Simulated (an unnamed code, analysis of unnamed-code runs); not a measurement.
# H_S (+1) in a 64-atom cell of MgS (Fm-3m)

Aim: the structure, spin and electronic states of H_S in MgS (Fm-3m) with charge +1. The model is a cell of 64 host atoms with 1 S taken out and 1 H put in.

Program: the unnamed code. Level of theory: plane-wave PAW DFT, PBE; relaxation and single points of a defect supercell at fixed charge in a uniform background. Results are calculated unless marked as measured.

## Step 1: The starting structure

The cell holds 64 atoms: 32 Mg, 31 S and 1 H. Cell: a = 10.459 Å, b = 10.459 Å, c = 10.459 Å, α = 90.0°, β = 90.0°, γ = 90.0°. It derives from MgS (space group Fm-3m). Nearest the centre at fractional (0.250, 0.500, 0.500): H31 at 0.00 Å, Mg28 at 2.61 Å, Mg27 at 2.61 Å, Mg12 at 2.61 Å, Mg19 at 2.61 Å, Mg25 at 2.61 Å, Mg57 at 2.61 Å, S32 at 3.70 Å. The cell carries charge +1.

Structure file:

```xyz
64
Lattice="10.4588 0.0000 0.0000 0.0000 10.4588 0.0000 0.0000 0.0000 10.4588" Properties=species:S:1:pos:R:3 pbc="T T T"
Mg    0.0000    0.0000    0.0000
Mg    0.0000    2.6147    2.6147
Mg    2.6147    0.0000    2.6147
Mg    2.6147    2.6147    0.0000
S     0.0000    0.0000    2.6147
S     0.0000    2.6147    0.0000
S     2.6147    0.0000    0.0000
S     2.6147    2.6147    2.6147
Mg    0.0000    0.0000    5.2294
Mg    0.0000    2.6147    7.8441
Mg    2.6147    0.0000    7.8441
Mg    2.6147    2.6147    5.2294
S     0.0000    0.0000    7.8441
S     0.0000    2.6147    5.2294
S     2.6147    0.0000    5.2294
S     2.6147    2.6147    7.8441
Mg    0.0000    5.2294    0.0000
Mg    0.0000    7.8441    2.6147
Mg    2.6147    5.2294    2.6147
Mg    2.6147    7.8441    0.0000
S     0.0000    5.2294    2.6147
S     0.0000    7.8441    0.0000
S     2.6147    5.2294    0.0000
S     2.6147    7.8441    2.6147
Mg    0.0000    5.2294    5.2294
Mg    0.0000    7.8441    7.8441
Mg    2.6147    5.2294    7.8441
Mg    2.6147    7.8441    5.2294
S     0.0000    5.2294    7.8441
S     0.0000    7.8441    5.2294
H     2.6147    5.2294    5.2294
S     2.6147    7.8441    7.8441
Mg    5.2294    0.0000    0.0000
Mg    5.2294    2.6147    2.6147
Mg    7.8441    0.0000    2.6147
Mg    7.8441    2.6147    0.0000
S     5.2294    0.0000    2.6147
S     5.2294    2.6147    0.0000
S     7.8441    0.0000    0.0000
S     7.8441    2.6147    2.6147
Mg    5.2294    0.0000    5.2294
Mg    5.2294    2.6147    7.8441
Mg    7.8441    0.0000    7.8441
Mg    7.8441    2.6147    5.2294
S     5.2294    0.0000    7.8441
S     5.2294    2.6147    5.2294
S     7.8441    0.0000    5.2294
S     7.8441    2.6147    7.8441
Mg    5.2294    5.2294    0.0000
Mg    5.2294    7.8441    2.6147
Mg    7.8441    5.2294    2.6147
Mg    7.8441    7.8441    0.0000
S     5.2294    5.2294    2.6147
S     5.2294    7.8441    0.0000
S     7.8441    5.2294    0.0000
S     7.8441    7.8441    2.6147
Mg    5.2294    5.2294    5.2294
Mg    5.2294    7.8441    7.8441
Mg    7.8441    5.2294    7.8441
Mg    7.8441    7.8441    5.2294
S     5.2294    5.2294    7.8441
S     5.2294    7.8441    5.2294
S     7.8441    5.2294    5.2294
S     7.8441    7.8441    7.8441
```

Screening for the image-charge correction: ε∞ = 5.41, ε0 = 16.34, from a response run on this crystal (DFPT, PBE) at that run's own cell.

The cell's shortest repeat is 10.5 Å.

## Step 2: Relaxing the atoms, PBE

Each atom starts 0.05 Å or so off its site in a random direction: a symmetric start keeps its symmetry, and would miss off-centre moves and Jahn–Teller distortions. Forces are taken at the zone centre alone. The cell holds 1 electron fewer than the neutral one, with a uniform background that keeps it neutral on the whole.

qp1.relax_smeared/input.yaml

```yaml
crystal:
  lattice:
    - [5.22942281, 0.0, 0.0]
    - [0.0, 5.22942281, 0.0]
    - [0.0, 0.0, 5.22942281]
  atoms:
    - { symbol: Mg, position: [0.0, 0.0, 0.0] }
    - { symbol: Mg, position: [0.0, 0.5, 0.5] }
    - { symbol: Mg, position: [0.5, 0.0, 0.5] }
    - { symbol: Mg, position: [0.5, 0.5, 0.0] }
    - { symbol: S, position: [0.0, 0.0, 0.5] }
    - { symbol: S, position: [0.0, 0.5, 0.0] }
    - { symbol: S, position: [0.5, 0.0, 0.0] }
    - { symbol: S, position: [0.5, 0.5, 0.5] }
  supercell: [2, 2, 2]
  defects: [{ substitution: { at: 30, symbol: H } }]
total_charge: 1
basis:
  ecutwfc: 420
  xc_grid: 2
hamiltonian:
  xc: pbe
kpoints:
  mp_grid: { grid: [1, 1, 1] }
scf:
  occupations: { method: fermi_dirac, width: 0.01 }
  max_iter: 60
output:
  forces: true
  charged_corrections: { epsilon: 5.41, static_epsilon: 16.34 }
relax:
  f_tol: 0.01
  max_steps: 80
  random_displacement: { amplitude: 0.05, seed: 3988 }
checkpoint:
  write: "../qp1.relax_smeared.run"
  compress: false
  write_wavefunctions: true
  write_every: 100000
```

On the command line:

```bash
$ dft run input.yaml --threads 4 --pin off --max-ram 14131MiB --backend cpu --events-out ev --progress --plain --runs-dir out
```

Numbers of over 12 decimals in the logs are rounded to 6 here.

What it wrote:

```text
[... repeated set-up lines and file paths are left out, and long positions are rounded to six places ...]
Engine: dft, aarch64-unknown-linux-gnu
Pseudopotentials: kind: paw
Pseudopotential: Mg, paw, valence charge 10, recommended cutoff 420 eV (normal), Mg.paw
Pseudopotential: S, paw, valence charge 6, recommended cutoff 420 eV (normal), S.paw
Pseudopotential: H, paw, valence charge 1, recommended cutoff 420 eV (normal), H.paw
Functional definition: PBE
  parameter kappa = 0.804
  parameter beta = 0.066725
  exchange = pbe_x(kappa = kappa, mu = beta*pi^2/3)
  correlation = pbe_c(beta = beta)
Crystal: 64 atoms, lattice volume = 1144.066 Å³
Basis set: ecut = 420 eV, 22335 PW (Γ), exchange–correlation on 144×144×144 points (8 copies of the dense FFT grid, shifted against one another)
Bands: 317, of which v1, the nominal top of the filled ones, is band 253 counted from 1 (252 counted from 0)
Symmetry: 1 space group operations
k-points: 1
Non-local potential: Mg, projectors of the file, l = 0: 3, l = 1: 2, l = 2: 1
Non-local potential: S, projectors of the file, l = 0: 2, l = 1: 2, l = 2: 2
Non-local potential: H, projectors of the file, l = 0: 2, l = 1: 1
PAW form: soft (Blöchl's): semilocal exchange-correlation on the pseudo side does not see the compensation charge
PAW one-centre angular grid: Mg, 110 points (default); XC on 64 Gauss nodes
PAW one-centre angular grid: S, 110 points (default); XC on 64 Gauss nodes
PAW one-centre angular grid: H, 110 points (default); XC on 64 Gauss nodes
Initial density: superposition of atomic densities (neutral atoms scaled as one to the charged cell's electrons: chi_scale 0, normalization atom), corrected by the library's trained network
Initial wavefunctions: pseudopotential atomic-orbital guess
Functional: x = pbe(κ = 0.804, μ = 0.219515), c = pbe(β = 0.066725)
SCF iter   1: F=—  HF=-89636.832970 eV  |F-HF|=—  |Δ(HF+E_count)|=         —  Δρ=4.48e-3  dr2=3.54e-1  ethr=1.77e-3  ⟨swp⟩=7.0  Hψ=1455  notcnv=0  defer=20
preconditioner: auto → Resta (q_TF=auto, 2.381 Å⁻¹)  ε∞=3.9  [insulator: Δε(μ)=2.811 eV  Ē_g=10.154 eV  σ=0.010 eV  W_gap=1.00  n_scr=250 (ndim 8)  ℏωp=17.4 eV  f_vac=0.000  D(μ)=0.00/eV (n_scr^D=0)  ε∞_Penn≈3.9]
SCF iter   2: F=—  HF=-89636.726115 eV  |F-HF|=—  |Δ(HF+E_count)|=   1.07e-1  Δρ=2.05e-3  dr2=8.29e-2  ethr=7.00e-5  ⟨swp⟩=3.0  Hψ=412  notcnv=0  defer=57
SCF iter   3: F=—  HF=-89636.697193 eV  |F-HF|=—  |Δ(HF+E_count)|=   2.89e-2  Δρ=5.45e-4  dr2=6.01e-3  ethr=1.64e-5  ⟨swp⟩=3.0  Hψ=364  notcnv=0  defer=57
SCF iter   4: F=—  HF=-89636.695734 eV  |F-HF|=—  |Δ(HF+E_count)|=   1.46e-3  Δρ=1.30e-4  dr2=2.20e-4  ethr=1.19e-6  ⟨swp⟩=2.0  Hψ=488  notcnv=0  defer=57
SCF iter   5: F=—  HF=-89636.703577 eV  |F-HF|=—  |Δ(HF+E_count)|=   7.84e-3  Δρ=2.64e-5  dr2=8.86e-6  ethr=4.35e-8  ⟨swp⟩=2.0  Hψ=537  notcnv=0  defer=57
SCF iter   6: F=-89636.703581 eV  HF=-89636.703581 eV  |F-HF|=1.43e-7  |Δ(HF+E_count)|=   4.16e-6  Δρ=6.23e-6  dr2=6.26e-7  ethr=4.94e-10  ⟨swp⟩=4.0  Hψ=940  notcnv=0
SCF 1 converged in 6 iterations: F = -89636.703581 eV  dr2 = 6.26e-7
  greatest PAW one-centre occupation: 1.000 electrons in one spin orbital (limit 2), on the Mg atom at site 3 (counted from 0), in its partial waves of l = 0
relax step   1: F+E_penalty+E_count = -89636.70358108 eV  Δ(F+E_penalty+E_count) = +0.000e0 eV  max|allowed force component| = 6.680e-1 eV/Å  Δτ_max = 0.0000 Å  (6 SCF iters, dr2 threshold 2.50e-6 eV, accepted)
[... the SCF cycles and remarks between the steps are left out from here to the last step ...]
relax step   2: F+E_penalty+E_count = -89637.19274500 eV  Δ(F+E_penalty+E_count) = -4.892e-1 eV  max|allowed force component| = 2.927e-1 eV/Å  Δτ_max = 0.1257 Å  (5 SCF iters, dr2 threshold 2.79e-5 eV, accepted)
relax step   3: F+E_penalty+E_count = -89637.28943516 eV  Δ(F+E_penalty+E_count) = -9.669e-2 eV  max|allowed force component| = 9.586e-2 eV/Å  Δτ_max = 0.0685 Å  (5 SCF iters, dr2 threshold 5.36e-6 eV, accepted)
relax step   4: F+E_penalty+E_count = -89637.31237318 eV  Δ(F+E_penalty+E_count) = -2.294e-2 eV  max|allowed force component| = 4.916e-2 eV/Å  Δτ_max = 0.0185 Å  (5 SCF iters, dr2 threshold 9.85e-7 eV, accepted)
relax step   5: F+E_penalty+E_count = -89637.31935071 eV  Δ(F+E_penalty+E_count) = -6.978e-3 eV  max|allowed force component| = 3.838e-2 eV/Å  Δτ_max = 0.0214 Å  (5 SCF iters, dr2 threshold 2.59e-7 eV, accepted)
relax step   6: F+E_penalty+E_count = -89637.32075175 eV  Δ(F+E_penalty+E_count) = -1.401e-3 eV  max|allowed force component| = 3.401e-2 eV/Å  Δτ_max = 0.0232 Å  (5 SCF iters, dr2 threshold 3.88e-7 eV, accepted)
relax step   7: F+E_penalty+E_count = -89637.32354558 eV  Δ(F+E_penalty+E_count) = -2.794e-3 eV  max|allowed force component| = 5.109e-2 eV/Å  Δτ_max = 0.0715 Å  (5 SCF iters, dr2 threshold 7.05e-7 eV, accepted)
relax step   8: F+E_penalty+E_count = -89637.33421216 eV  Δ(F+E_penalty+E_count) = -1.067e-2 eV  max|allowed force component| = 3.102e-2 eV/Å  Δτ_max = 0.1587 Å  (5 SCF iters, dr2 threshold 2.05e-6 eV, accepted)
relax step   9: F+E_penalty+E_count = -89637.33112860 eV  Δ(F+E_penalty+E_count) = +3.084e-3 eV  max|allowed force component| = 8.076e-2 eV/Å  Δτ_max = 0.1919 Å  (6 SCF iters, dr2 threshold 3.55e-7 eV, rejected (line search))
relax step  10: F+E_penalty+E_count = -89637.33772268 eV  Δ(F+E_penalty+E_count) = -3.511e-3 eV  max|allowed force component| = 9.080e-3 eV/Å  Δτ_max = 0.0783 Å  (6 SCF iters, accepted)
relax step  11: F+E_penalty+E_count = -89637.33578204 eV  Δ(F+E_penalty+E_count) = +1.941e-3 eV  max|allowed force component| = 3.645e-2 eV/Å  Δτ_max = 0.0717 Å  (6 SCF iters, rejected (line search))
relax step  12: F+E_penalty+E_count = -89637.33773026 eV  Δ(F+E_penalty+E_count) = -7.584e-6 eV  max|allowed force component| = 1.065e-2 eV/Å  Δτ_max = 0.0344 Å  (6 SCF iters, accepted)
SCF iter   1: F=—  HF=-89637.326527 eV  |F-HF|=—  |Δ(HF+E_count)|=         —  Δρ=2.78e-4  dr2=9.46e-4  ethr=1.91e-6  ⟨swp⟩=6.0  Hψ=845  notcnv=0  defer=55
SCF iter   2: F=—  HF=-89637.326366 eV  |F-HF|=—  |Δ(HF+E_count)|=   1.61e-4  Δρ=1.51e-4  dr2=2.93e-4  ethr=1.87e-7  ⟨swp⟩=2.0  Hψ=549  notcnv=0  defer=56
SCF iter   3: F=—  HF=-89637.326269 eV  |F-HF|=—  |Δ(HF+E_count)|=   9.64e-5  Δρ=1.33e-5  dr2=2.40e-6  ethr=5.78e-8  ⟨swp⟩=2.0  Hψ=460  notcnv=0  defer=56
SCF iter   4: F=—  HF=-89637.337935 eV  |F-HF|=—  |Δ(HF+E_count)|=   1.17e-2  Δρ=9.98e-6  dr2=1.05e-6  ethr=4.74e-10  ⟨swp⟩=3.0  Hψ=566  notcnv=0  defer=56
SCF iter   5: F=-89637.337936 eV  HF=-89637.337936 eV  |F-HF|=9.91e-8  |Δ(HF+E_count)|=   6.05e-7  Δρ=3.47e-6  dr2=9.97e-8  ethr=1.98e-11  ⟨swp⟩=2.0  Hψ=1052  notcnv=0
SCF 13 converged in 5 iterations: F = -89637.337936 eV  dr2 = 9.97e-8
relax step  13: F+E_penalty+E_count = -89637.33793587 eV  Δ(F+E_penalty+E_count) = -2.056e-4 eV  max|allowed force component| = 1.406e-3 eV/Å  Δτ_max = 0.0175 Å  (5 SCF iters, accepted)
NSCF: frozen V_eff on 1 k-points
the band table was solved once a step of the walk had ended and its energy, with any forces and stress, was formed, with the checks that follow a solve (1251 applications of the Hamiltonian). They found nothing against the state; [...]
SCF converged after 5 iterations
Free energy (F): -89637.337936 eV
Harris-Foulkes:  -89637.337936 eV  (|F-HF|=9.91e-8)
Internal energy: -89637.337936 eV  (E = F + TS)
E sigma→0 (E₀):  -89637.337936 eV
Fermi energy:    7.461889 eV
--- Per-component energies (eV) ---
  E_band       = -10783.557545
  E_kinetic    = 5812.804582
  E_local      = -53889.202016  (includes V_loc(G=0)·N_el)
  E_nonlocal   = 3918.881147
  E_hartree    = 19210.171224
  E_xc         = -3983.478955
  E_vxc        = -3967.815780  (∫ρ·V_xc dr)
  E_paw        = -27981.183468  (= ΣΔE_a)
  E_vpaw       = -1078.585580  (= ΣTr[D̂ρ^β])
  E_aug_tail   = -0.001129  (compensation charges beyond the density's cutoff)
  E_ewald      = -32725.329321
  E_smearing   = -0.000000  (= −TS)
  E_closure    = 0.000000  (closes the sum)
  E_deformation_potential = 13.118550  (in the stress; not in F)
  Σ components = -89637.337936   (vs F -89637.337936, Δ=0.00e0)
--- Forces (eV/Å), atoms counted from 1 ---
  atom   1  Mg    -0.00003038    -0.00000443     0.00003464
  atom   2  Mg     0.00001376    -0.00008178     0.00003468
  [... 9 atoms left out ...]
  atom  12  Mg    -0.00003949     0.00046114    -0.00022390
  [... 1 atom left out ...]
  atom  14  S      0.00016775     0.00020480    -0.00005282
  [... 4 atoms left out ...]
  atom  19  Mg    -0.00021614    -0.00028637    -0.00072042
  [... 4 atoms left out ...]
  atom  24  S      0.00010999     0.00000318     0.00010729
  atom  25  Mg    -0.00035637    -0.00023553    -0.00015545
  [... 1 atom left out ...]
  atom  27  Mg     0.00012107    -0.00013610    -0.00060525
  atom  28  Mg     0.00000129     0.00023727     0.00009031
  [... 1 atom left out ...]
  atom  30  S      0.00010715    -0.00008959     0.00017494
  atom  31  H      0.00076710    -0.00036170     0.00140451
  [... 25 atoms left out ...]
  atom  57  Mg    -0.00053589    -0.00010837    -0.00011809
  [... 7 atoms left out ...]
  max |Σ_I F_I| component: 1.01e-4 eV/Å
--- Charged-cell corrections in eV (Makov–Payne, q = +1.000 e, ε = 16.340) ---
  F (periodic)     = -89637.337936  (uncorrected; the corrections below are reported, never added to it)
  E_corr1          = +0.119534  (monopole, q²α_M/2εL)
  F Makov-Payne    = -89637.218402  (F + E_corr1; no measured alignment; for a localised charge, not one spread in a band: unchecked)
  no potential alignment in this run, which stands beside a crystal: run the host's input off dft write-host-input, and read the two finished runs by dft place-levels (neither reads a slab, a wire or a sheet, whose cell leaves a vacuum)
--- Band table (eV) ---
  k-point 0: bands = ["-68.7590", "-68.7583", "-68.7580", "-68.7557", [... 309 left out ...] "13.6968", "13.7004", "13.7006", "13.7840"]
--- Relaxed structure (13 steps of the walk, 11 accepted, 0 SCFs on fresh bases) ---
  F+E_penalty+E_count = -89637.33793587 eV   max|allowed force component| = 1.406e-3 eV/Å
  atoms:
    - { symbol: Mg, position: [-0.001006, -0.000356, -0.000428] }
    - { symbol: Mg, position: [-0.001721, 0.248792, 0.248709] }
    [... 9 atoms left out ...]
    - { symbol: Mg, position: [0.247431, 0.255994, 0.497855] }
    [... 1 atom left out ...]
    - { symbol: S, position: [0.000677, 0.251155, 0.499219] }
    [... 4 atoms left out ...]
    - { symbol: Mg, position: [0.247399, 0.497934, 0.256268] }
    [... 4 atoms left out ...]
    - { symbol: S, position: [0.249109, 0.746492, 0.255296] }
    - { symbol: Mg, position: [0.005731, 0.497944, 0.497825] }
    [... 1 atom left out ...]
    - { symbol: Mg, position: [0.249521, 0.500024, 0.767199] }
    - { symbol: Mg, position: [0.249513, 0.767057, 0.499943] }
    [... 1 atom left out ...]
    - { symbol: S, position: [0.004861, 0.746488, 0.499540] }
    - { symbol: H, position: [0.225891, 0.476741, 0.476165] }
    [... 25 atoms left out ...]
    - { symbol: Mg, position: [0.516705, 0.500021, 0.499958] }
    [... 7 atoms left out ...]
```

Wall time 2.4 min (4 threads of Arm Neoverse N1, shared host); peak memory 1.3 GiB.

The steps of the relaxation:

| step | energy less that of the first step (eV) | largest force component (eV/Å) |
| --- | --- | --- |
| 1 | 0.0000 | 0.6680 |
| 2 | -0.4892 | 0.2927 |
| 3 | -0.5859 | 0.0959 |
| 4 | -0.6088 | 0.0492 |
| 5 | -0.6158 | 0.0384 |
| 6 | -0.6172 | 0.0340 |
| 7 | -0.6200 | 0.0511 |
| 8 | -0.6306 | 0.0310 |
| 9 | -0.6275 | 0.0808 |
| 10 | -0.6341 | 0.0091 |
| 11 | -0.6322 | 0.0364 |
| 12 | -0.6341 | 0.0106 |
| 13 | -0.6344 | 0.0014 |

Relaxation steps 9, 11 were tried and not accepted.

The atoms that moved most (Å, from the sites as typed, ahead of the random displacement, the mean shift of all atoms taken out):

| atom | dx | dy | dz | length |
| --- | --- | --- | --- | --- |
| H31 | -0.246 | -0.242 | -0.248 | 0.425 |
| Mg27 | 0.001 | 0.001 | 0.182 | 0.182 |
| Mg57 | 0.181 | 0.001 | 0.001 | 0.181 |
| Mg28 | 0.001 | 0.179 | 0.001 | 0.179 |
| Mg19 | -0.021 | -0.021 | 0.067 | 0.073 |
| Mg25 | 0.066 | -0.020 | -0.021 | 0.072 |
| S23 | 0.010 | 0.010 | 0.069 | 0.070 |
| Mg12 | -0.021 | 0.064 | -0.021 | 0.070 |

The largest force component ends at 0.0014 eV/Å, within the tolerance of 0.01 eV/Å. The energy fell by 0.63 eV, counted from the randomly displaced start.

Neighbours of H31 at the end:

| atom | distance (Å) |
| --- | --- |
| Mg19 | 2.321 |
| Mg25 | 2.324 |
| Mg12 | 2.331 |
| Mg28 | 3.057 |
| Mg57 | 3.061 |
| Mg27 | 3.064 |
| S21 | 3.339 |
| S8 | 3.342 |
| S14 | 3.343 |

[end of part 1 of 2]

[Logs are printed without paths, hosts, clocks, repeated set-up lines and the standing remarks that a program may print on its own settings, such as how far it seeks lower states.]

[Hosts, paths, dates, database ids (printed as entryN), source tags and the programs' standing remarks are cut or masked in the printed files.]

[A defect's name tells the site on which it was built; relaxed atoms can leave that site.]

[For some hosts the program warned that the k-mesh of the response run may be too coarse for force constants and the static dielectric constant; such warnings are not shown here.]
